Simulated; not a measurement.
# Where F_O puts its levels in the gap of LaOF (P4/nmm)

Aim: at which Fermi levels does F_O in LaOF (P4/nmm) change its charge? The model is a cell of 72 host atoms with 1 O taken out and 1 F put in.

Calculated with an electronic-structure code; place-levels on PBEsol runs: charge-transition levels and formation energies with image-charge correction and potential alignment at the atomic sites.

## 1. The structure

The cell holds 72 atoms: 24 La, 23 O and 25 F. Cell: a = 9.034 Å, b = 11.427 Å, c = 11.556 Å, α = 90.0°, β = 90.0°, γ = 108.4°. It derives from LaOF (space group P4/nmm). Nearest the centre at fractional (0.667, 0.667, 0.250): F45 at 0.00 Å, La39 at 2.37 Å, La42 at 2.37 Å, La41 at 2.37 Å, La38 at 2.37 Å, O46 at 2.86 Å, O12 at 2.86 Å, O48 at 2.86 Å.

Known beforehand: the electronic dielectric constant, (3.78, 3.78, 3.33), and the static one, (17.99, 17.99, 12.96), computed on the host (DFPT, PBEsol, on the r2SCAN cell), and a cell off the functional's own equilibrium shifts the ionic part.

The cell's shortest repeat is 9.0 Å.

## 2. The runs of each charge state

A transition level is the Fermi level at which two charge states cost the same, so each charge needs its own total energy, at its own relaxed structure.

Random displacements of about 0.05 Å break the site symmetry at the start, so that the relaxation can reach a distorted minimum if there is one. Forces are taken at one point at (¼, ¼, ¼). The cell holds 1 electron fewer than the neutral one, with a uniform background that keeps it neutral on the whole.

The sampling was tested on the host first: at the k-points planned (1x1x1 shifted 0.25 0.25 0.25) its energy lies 0.000 eV an atom from the dense-mesh value, under the bound of 0.02 eV set for this test; that bounds the host's error, not the defect's.

One state's input; the others differ in charge, spin, start and seed, and in occupations where the table says so.

Input file qp1.relax/input.yaml:

```yaml
crystal:
  lattice:
    - [8.08045284, 4.04022642, 0.0]
    - [-8.08045284, 8.08045284, 0.0]
    - [0.0, 0.0, 11.55571161]
  atoms:
    - { symbol: La, position: [0.16666667, 0.41666667, 0.35805185] }
    - { symbol: La, position: [0.5, 0.25, 0.35805185] }
[... 4 atom lines left out ...]
    - { symbol: O, position: [0.0, 0.0, 0.25] }
    - { symbol: O, position: [0.33333333, 0.33333333, 0.25] }
[... 3 atom lines left out ...]
    - { symbol: O, position: [0.66666667, 0.41666667, 0.25] }
[... 2 atom lines left out ...]
    - { symbol: F, position: [0.66666667, 0.41666667, 0.0] }
[... 17 atom lines left out ...]
    - { symbol: F, position: [0.66666667, 0.41666667, 0.5] }
[... 4 atom lines left out ...]
    - { symbol: La, position: [0.5, 0.75, 0.35805185] }
    - { symbol: La, position: [0.83333333, 0.58333333, 0.35805185] }
[... 1 atom line left out ...]
    - { symbol: La, position: [0.5, 0.5, 0.14194815] }
    - { symbol: La, position: [0.83333333, 0.83333333, 0.14194815] }
    - { symbol: O, position: [0.0, 0.5, 0.25] }
    - { symbol: O, position: [0.33333333, 0.83333333, 0.25] }
    - { symbol: F, position: [0.66666667, 0.66666667, 0.25] }
    - { symbol: O, position: [0.0, 0.75, 0.25] }
    - { symbol: O, position: [0.33333333, 0.58333333, 0.25] }
    - { symbol: O, position: [0.66666667, 0.91666667, 0.25] }
    - { symbol: F, position: [0.0, 0.75, 0.0] }
[... 1 atom line left out ...]
    - { symbol: F, position: [0.66666667, 0.91666667, 0.0] }
[... 2 atom lines left out ...]
    - { symbol: F, position: [0.66666667, 0.66666667, 0.0] }
[... 12 atom lines left out ...]
    - { symbol: F, position: [0.0, 0.75, 0.5] }
[... 4 atom lines left out ...]
    - { symbol: F, position: [0.66666667, 0.66666667, 0.5] }
  host:
    repeats: [1, 2, 2]
    atoms:
      - { symbol: La, position: [0.16666667, 0.83333333, 0.71610369] }
      - { symbol: La, position: [0.5, 0.5, 0.71610369] }
      # ... 16 more atoms of the perfect host
total_charge: 1
basis:
  ecutwfc: 420
  xc_grid: 2
hamiltonian:
  xc: pbesol
kpoints:
  mp_grid: { grid: [1, 1, 1], shift: [0.25, 0.25, 0.25] }
scf:
  occupations: { method: fixed }
  max_iter: 100
output:
  forces: true
  charged_corrections:
    epsilon: [3.78, 3.78, 3.33]
    static_epsilon: [17.99, 17.99, 12.96]
    defect_position: [0.666667, 0.666667, 0.25]
relax:
  f_tol: 0.02
  max_steps: 80
  random_displacement: { amplitude: 0.05, seed: 1413 }
checkpoint:
  write: "../qp1.relax.run"
  compress: false
  write_wavefunctions: true
  write_every: 100000
```

The run is started by

```
$ dft run input.yaml --threads 4 --pin off --max-ram 7536MiB --backend cpu --events-out ev --progress --plain --runs-dir out
```

Defect states can disperse in a cell of this size, so the energy is taken again at a 2×2×2 shifted mesh, on the relaxed structure.

The run of this state that the levels use, under PBEsol:

Input file qp1.point/input.yaml:

```yaml
crystal:
  checkpoint: "../qp1.relax.run"
  host: checkpoint
total_charge: 1
basis:
  ecutwfc: 420
  xc_grid: 2
hamiltonian:
  xc: pbesol
kpoints:
  mp_grid: { grid: [2, 2, 2], shift: [0.5, 0.5, 0.5] }
scf:
  occupations: { method: fermi_dirac, width: 0.01 }
  max_iter: 100
output:
  forces: true
  eigenvalues: true
  charged_corrections:
    epsilon: [3.78, 3.78, 3.33]
    static_epsilon: [17.99, 17.99, 12.96]
    defect_position: [0.666667, 0.666667, 0.25]
  eigenstates: { localisation: true }
  populations: true
  band_densities: [{ bands: [v1, v1] }, { bands: [c1, c1] }]
  write_density: true
  write_potential: true
  volumetric_format: npy
  elf: true
checkpoint:
  read: "../qp1.relax.run"
  write: "../qp1.point.run"
  compress: false
  write_wavefunctions: false
  write_every: 100000
```

Relaxations under PBEsol at one point at (¼, ¼, ¼); times on 4 threads of Intel Xeon Platinum 8259CL at 2.50GHz (Skylake/Cascade Lake), shared host:

```
charge  moment (μB)  occupations    outcome  steps  largest displacement against the far atoms (Å)     time
     0            1        fixed  converged     12                                            0.12  8.3 min
    +1            0        fixed  converged      5                                            0.12     84 s
```

Single points under PBEsol at a 2×2×2 shifted mesh; times on 4 threads of Intel Xeon Platinum 8259CL at 2.50GHz (Skylake/Cascade Lake), shared host:

```
charge  moment (μB)  occupations    outcome     time
     0            1  fermi-dirac  converged  4.8 min
    +1            0  fermi-dirac  converged    2 min
```

Distances (Å) from F45 to the nearest atoms after relaxation with PBEsol:

```
charge  moment (μB)       1.       2.       3.       4.      5.      6.
     0            1  La 2.42  La 2.46  La 2.49  La 2.49  O 2.75  O 2.77
    +1            0  La 2.48  La 2.48  La 2.49  La 2.49  O 2.79  O 2.79
```

## 3. Placing the levels, PBEsol

A charged cell interacts with its images and the background, and its potential has another zero than the host's. place-levels removes the first by a point-charge model, screened by the static dielectric constant since the ions have relaxed around the charge, and the second by comparing potentials at atoms far from the defect.

The host is a run of the defect-free crystal in the same cutoffs, grids and k-points, so that basis and sampling errors cancel in part in the differences. Its band edges come from a run of the primitive cell that searches the zone for them. The host is run in a cell of 18 atoms on a matching mesh. Chemical potentials are energies per atom of O (O2 molecule) and F (F2 molecule), run with the same functional and cutoff.

Input file levels.point.yaml:

```yaml
host:
  run: host.point.run
  levels_from: { run: edges.point.run }
states: [q0_M1.point.run, qp1.point.run]
geometry_from:
  q0_M1.point.run: q0_M1.relax.run
  qp1.point.run: qp1.relax.run
  host.point.run: host.relax.run
chemical_potentials:
  O:
    energy: -558.282649
    dataset: "<sha256 of the dataset>"
  F:
    energy: -797.642924
    dataset: <sha256 of the dataset>
epsilon: [3.78, 3.78, 3.33]
static_epsilon: [17.99, 17.99, 12.96]
vertical:
  - { from: qp1.point.run, to: qp1.point_neutral.run }
```

The run is started by

```
$ dft place-levels levels.point.yaml -- --threads 4 --pin off --max-ram 7536MiB
```

Numbers of over 12 decimals in the logs are rounded to 6 here.

What it wrote:

```text
[... repeated set-up lines and file paths are left out, and long positions are rounded to six places ...]
(+1/0) 4.408 eV above the valence edge, 0.198 eV under the conduction edge
formation energy of charge +1: -3.144 eV with the Fermi level at the valence edge
formation energy of charge 0: +1.264 eV with the Fermi level at the valence edge
vertical +1 to 0: no energy, since no alignment is typed
  the change from vertical[0].from (qp1.point.run) to vertical[0].to (qp1.point_neutral.run): by its potential at epsilon [3.78, 3.78, 3.33] it stands at 0.167 0.667 0.248, with an rms radius of about 6.1 Å (3.2 4.0 3.3 Å across the planes of the cell's [...]
  edges by pbesol of host.levels_from (edges.point.run), its mesh sampled to repeats of 28.28 Å (the valence edge +0.028 eV and the conduction edge -0.053 eV from those of the host's own run), gap 4.605 eV; the host is sampled to repeats of 24.24 Å
  the defect's cells are sampled to repeats of 24.24 Å, like sampling
  charge +1: -180943.5526 eV with its correction of +0.100 eV, at epsilon [17.99, 17.99, 12.96], aligned at sites: -0.0159 eV, mean over 49 atomic sites at or beyond 4.52 Å from the defect at [0.6667, 0.6667, 0.2500], with +0.000000 for the charge's moments [...]
  charge 0: +0.000 eV for its dipole among its images, +0.011 omitted
  of states[1] (qp1.point.run): it parts from the run at its places by a charge that spreads by about 3.2 Å along one vector (1.5 Å or more is wide), by its potential at epsilon [3.78, 3.78, 3.33], taken for that of held ions (one typed too small widens it), [...]
  of vertical[0].from (qp1.point.run): its displacements don't fall off away from the defect: farther atoms stand 0.011 Å off the host's places. [...]
  vertical[0].to (qp1.point_neutral.run): levels filled in part (TS 0.012 eV): its energy is of no whole electron's
  of vertical[0].to (qp1.point_neutral.run): its displacements don't fall off away from the defect: farther atoms stand 0.011 Å off the host's places. [...]
```

Wall time 0.35 s (4 threads of Intel Xeon Platinum 8259CL at 2.50GHz (Skylake/Cascade Lake), shared host).

Under PBEsol the gap is 4.61 eV, (+1/0) 4.41 eV.

Levels between the charges placed, in eV above the valence top:

```
        gap (eV)  (+1/0)
PBEsol      4.61    4.41
```

Corrections by state:

```
charge  moment (μB)  image terms and alignment (eV)  band filling (eV)                                  ε used  over the lowest of its charge, as the program ranks them, band filling apart (eV)
    +1          0.0                           0.100                  -  principal values (12.96, 17.99, 17.99)                                                                              0.000
     0          1.0                           0.000                  -                                       -                                                                              0.000
```

The charged structures listed were also run neutral, and place-levels reads from each pair, by the potential or the spins, how wide the charge is by which they differ; that can be the carrier of either run.

```
charge  rms radius (Å)  spread where it is widest against the cell (Å)  wide from (Å)  reading
    +1             6.1                                            3.24           1.48     wide
```

The neutral runs of these pairs need not share the spin of the lowest neutral state, and very wide values only mean spread over the cell.

From the program's caveats on the states, each cut to its opening words:

- charge +1: it parts from the run at its places by a charge that spreads by about 3.2 Å along one vector (1.5 Å or more is wide), by its potential at epsilon [3.78, 3.78, [...]
- charge +1: its displacements don't fall off away from the defect: farther atoms stand 0.011 Å off the host's places

Chemical potentials of the elements' reference phases, run alike. Formation energy by charge state (elemental references; gap 4.61 eV):

```
charge  at valence top (eV)  at conduction bottom (eV)  correction included (eV)
    +1                -3.14                       1.46                      0.10
     0                 1.26                       1.26                      0.00
```

(Fermi level (eV), lowest formation energy (eV)): (0.00, -3.14), (0.42, -2.73), (0.84, -2.31), (1.25, -1.89), (1.67, -1.47), (2.09, -1.05), (2.51, -0.63), (2.93, -0.21), (3.35, 0.21), (3.77, 0.63), (4.19, 1.04), (4.61, 1.26)

## 4. Effect of the sampling

The relaxations' own energies give the levels at their sampling, for comparison.

Input file levels.relax_mesh.yaml:

```yaml
host:
  run: host.relax.run
  levels_from: { run: edges.relax.run }
states: [q0_M1.relax.run, qp1.relax.run]
chemical_potentials:
  O:
    energy: -558.282649
    dataset: "<sha256 of the dataset>"
  F:
    energy: -797.642924
    dataset: <sha256 of the dataset>
```

The run is started by

```
$ dft place-levels levels.relax_mesh.yaml -- --threads 4 --pin off --max-ram 7536MiB
```

What it wrote:

```text
(+1/0) 4.414 eV above the valence edge, 0.191 eV under the conduction edge
formation energy of charge +1: -3.147 eV with the Fermi level at the valence edge
formation energy of charge 0: +1.268 eV with the Fermi level at the valence edge
  edges by pbesol of host.levels_from (edges.relax.run), its mesh sampled to repeats of 28.28 Å (the valence edge +0.078 eV and the conduction edge -0.059 eV from those of the host's own run), gap 4.605 eV; the host is sampled to repeats of 14.67 Å
[... the lines on each state left out ...]
```

Wall time 0.15 s (4 threads).

Levels between neighbouring charges, in eV above the valence top:

```
                        gap (eV)  (+1/0)
one point at (¼, ¼, ¼)      4.61    4.41
  a 2×2×2 shifted mesh      4.61    4.41
```

Going from one point at (¼, ¼, ¼) to a 2×2×2 shifted mesh moves the levels that carry no band-filling term by up to 0.01 eV and formation energies against the elements by up to 0.00 eV.

## 5. Placing the levels, r2SCAN

r2SCAN on the same structure is run to see how far the result rests on the functional, though not on the errors that semilocal functionals share; the sampling changes too, to one point at (¼, ¼, ¼), so differences hold both changes.

Input file qp1.r2scan/input.yaml:

```yaml
crystal:
  checkpoint: "../qp1.relax.run"
  host: checkpoint
total_charge: 1
basis:
  ecutwfc: 500
  xc_grid: 2
hamiltonian:
  xc: r2scan
kpoints:
  mp_grid: { grid: [1, 1, 1], shift: [0.25, 0.25, 0.25] }
scf:
  occupations: { method: fermi_dirac, width: 0.01 }
  max_iter: 100
output:
  forces: true
  eigenvalues: true
  charged_corrections:
    epsilon: [3.78, 3.78, 3.33]
    static_epsilon: [17.99, 17.99, 12.96]
    defect_position: [0.666667, 0.666667, 0.25]
checkpoint:
  write: "../qp1.r2scan.run"
  compress: false
  write_wavefunctions: false
  write_every: 100000
```

The job ended after 50 s (4 threads; peak memory 3.4 GiB).

Input file levels.r2scan.yaml:

```yaml
host:
  run: host.r2scan.run
  levels_from: { run: edges.r2scan.run }
states: [q0_M1.r2scan.run, qp1.r2scan.run]
geometry_from:
  q0_M1.r2scan.run: q0_M1.relax.run
  qp1.r2scan.run: qp1.relax.run
  host.r2scan.run: host.relax.run
chemical_potentials:
  O:
    energy: -565.983079
    dataset: "<sha256 of the dataset>"
  F:
    energy: -806.855705
    dataset: <sha256 of the dataset>
```

The run is started by

```
$ dft place-levels levels.r2scan.yaml -- --threads 4 --pin off --max-ram 7536MiB
```

What it wrote:

```text
(+1/0) 4.831 eV above the valence edge, 0.276 eV under the conduction edge
formation energy of charge +1: -3.604 eV with the Fermi level at the valence edge
formation energy of charge 0: +1.227 eV with the Fermi level at the valence edge
  edges by r2scan of host.levels_from (edges.r2scan.run), its mesh sampled to repeats of 28.28 Å (the valence edge +0.076 eV and the conduction edge -0.061 eV from those of the host's own run), gap 5.106 eV; the host is sampled to repeats of 14.67 Å
[... the lines on each state left out ...]
```

It took 0.23 s on 4 threads.

Under r2SCAN the gap is 5.11 eV, (+1/0) 4.83 eV.

## 6. Cost and result

Levels between neighbouring charges, in eV above each run's own valence top:

```
                                        gap (eV)  (+1/0)  CPU time a state at this stage (restarts are quicker than cold starts)
            PBEsol, 2×2×2 shifted mesh      4.61    4.41                                                                  13 min
r2SCAN on PBEsol structures, (¼, ¼, ¼)      5.11    4.83                                                                 8.2 min
```

## 7. Results

```json
{"gap of the host": "4.61 eV (PBEsol)", "level (plus 1/0)": "4.41 eV above the valence top", "lowest of the charges placed, just above the valence top (0.02 eV)": "+1", "lowest of the charges placed, just below the conduction bottom (0.02 eV)": "0", "lowest formation energy at mid-gap of the charges run, elemental references": "-0.84 eV"}
```

What this shows: Of the charges placed (0 and +1), the lowest changes at 4.41 eV (+1/0) above the valence top, in a gap of 4.61 eV. Charges above +1 and below 0 were not placed, so these runs say nothing of levels that involve them. States placed: +1 at 0 μB; 0 at 1 μB. Other spin states or structures, where not listed, weren't placed. Going from one point at (¼, ¼, ¼) to a 2×2×2 shifted mesh moves the levels that carry no band-filling term by up to 0.01 eV and formation energies against the elements by up to 0.00 eV. What this leaves open: PBEsol makes the gap too small and tends to spread out bound carriers; where a gas molecule sets a chemical potential or the host's formation energy, its binding is uncorrected; spin–orbit coupling, which can matter with heavy atoms, is left out.

[Logs are printed without paths, hosts, clocks, repeated set-up lines and the standing remarks that a program may print on its own settings, such as how far it seeks lower states.]

[Hosts, paths, dates, database ids (printed as entryN), source tags and the programs' standing remarks are cut or masked in the printed files.]

[Where a table of states has a column of steps, it counts the stored structures, which are thinned; the runs took as many ionic steps or more.]

[A defect's name tells the site on which it was built; relaxed atoms can leave that site.]

[For some hosts the program warned that the k-mesh of the response run may be too coarse for force constants and the static dielectric constant; such warnings are not shown here.]
